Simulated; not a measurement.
Computed results, one entry a study.

```json
{"subject": "Bands by layer and vacuum level of the (110) face of CsCl-type AlRu (12-atom slab)", "lattice_ang": [[2.9916, 0.0, 0.0], [0.0, 4.2308, 0.0], [0.0, 0.0, 26.5769]], "atoms": [["Al", 0.0, 0.0, 0.697], ["Ru", 0.5, 0.5, 0.6964], ["Al", 0.0, 0.5, 0.6183], ["Ru", 0.5, 0.0, 0.6181], ["Al", 0.0, 0.0, 0.5398], ["Ru", 0.5, 0.5, 0.5398], ["Al", 0.0, 0.5, 0.4602], ["Ru", 0.5, 0.0, 0.4602], ["Al", 0.0, 0.0, 0.3817], ["Ru", 0.5, 0.5, 0.3819], ["Al", 0.0, 0.5, 0.303], ["Ru", 0.5, 0.0, 0.3036]], "method": "DFT, PBEsol, plane-wave PAW, scalar-relativistic; PAW set soft_1", "program": "unnamed code", "settings_of_one_run": "cutoff 420 eV, 12×10×1 k-mesh, Fermi-Dirac occupations, smearing width 0.05 eV, photon energies (21.2, 150, 1486.7, 8047.8) eV, gaussian fwhm 0.2 eV, lorentzian fwhm at zero 0.05 eV, lorentzian slope 0.03 eV per eV, sample temperature 300 K, light linear, emission gaussian fwhm 0.2 eV, DOS method Gaussian, spectral half width 0.15 eV, supercell matrix ([1, 0, 0], [0, 1, 0], [0, 0, 1]), primitive lattice ([2.9916, 0.0, 0.0], [0.0, 4.230761, 0.0], [0.0, 0.0, 26.576903]) Å, paw, PAW set soft 1", "cost": "2 runs, 56 s in all on 4 threads of Arm Neoverse V2, shared host (the runs of this entry)", "notes": "The program’s warnings: xc potential rough in thin density.", "results": {"work_function": "4.80 eV", "ru_4d_centre_of_the_filled_part_above_minus_10_ev_from_the_plotted_curve_layer_1": "-1.88 eV", "ru_4d_centre_of_the_filled_part_above_minus_10_ev_from_the_plotted_curve_layer_3": "-2.25 eV", "ru_4d_centre_of_the_filled_part_above_minus_10_ev_from_the_plotted_curve_middle": "-2.25 eV"}}
```

[Logs are printed without paths, hosts, clocks, repeated set-up lines and the standing remarks that a program may print on its own settings, such as how far it seeks lower states.]

[Hosts, paths, dates, database ids (printed as entryN), source tags and the programs' standing remarks are cut or masked in the printed files.]

[Maps of the electrostatic potential energy from the program leave out the sawtooth potential of an applied field or a dipole correction, so their vacuum need not be flat; work functions include it.]
